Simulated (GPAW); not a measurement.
CsH (Fm-3m), treated twice.

The database entry behind the starting cell differs from later determinations by our own check (0.1 to 0.3 % short, probably kX units), so it need not match the best structure at ambient conditions.

```xyz
2
Lattice="0.0000 3.1880 3.1880 3.1880 0.0000 3.1880 3.1880 3.1880 0.0000" Properties=species:S:1:pos:R:3 pbc="T T T"
Cs    0.0000    0.0000    0.0000
H     3.1880    3.1880    3.1880
```

The cell and positions come from the Crystallography Open Database and are kept as given unless a step says otherwise. Spin-orbit coupling is left out unless a run names it.

The first (GPAW, G0W0 on LDA, PAW, 4×4×4 mesh, 193 bands, screening to 120 eV, Godby-Needs plasmon pole) moved the gap on the mesh from 1.95 eV to 4.23 eV.

Question: What gap does the second give (GPAW, G0W0 on LDA, extrapolated in the cutoff, PAW, 4×4×4 mesh, screening to 200 eV, Godby-Needs plasmon pole)?

4.34 eV, that is +0.11 eV from the first. 

These stock PAW sets were not made for GW.

In the G0W0, extrapolated in the cutoff run levels were corrected at 2 k points alone, so a gap called «on the mesh» is the least over those, and an edge elsewhere would be missed.

Wall times in the study that this comes from, which may hold more runs than are used here (GPAW, LDA, CsH, 2 atoms, cutoff 600 eV), all on 4 MPI ranks of Arm Neoverse V2, shared host:

| run | k-mesh | bands | screening cutoff | frequencies | wall time |
| --- | --- | --- | --- | --- | --- |
| SCF | 6×6×6 | – | – | – | 4.2 s |
| states at fixed density | 4×4×4 | 426 | – | – | 21 s |
| G0W0 | 4×4×4 | 193 | 120 eV | plasmon pole | 56 s |
| G0W0 | 4×4×4 | – | 200 eV | plasmon pole | 9.7 min |

Each time is that of one step. Some steps read the files of earlier runs, which need not all be listed here.

[Paths, hosts, dates, memory and timing lines, banners, echoed tables and standing remarks are left out of the program output.]

[Logs are printed without paths, hosts, clocks, repeated set-up lines and the standing remarks that a program may print on its own settings, such as how far it seeks lower states.]

[Runs of the session that timed out or met a known fault of the program may be left out.]

[Hosts, paths, dates, database ids (printed as entryN), source tags and the programs' standing remarks are cut or masked in the printed files.]
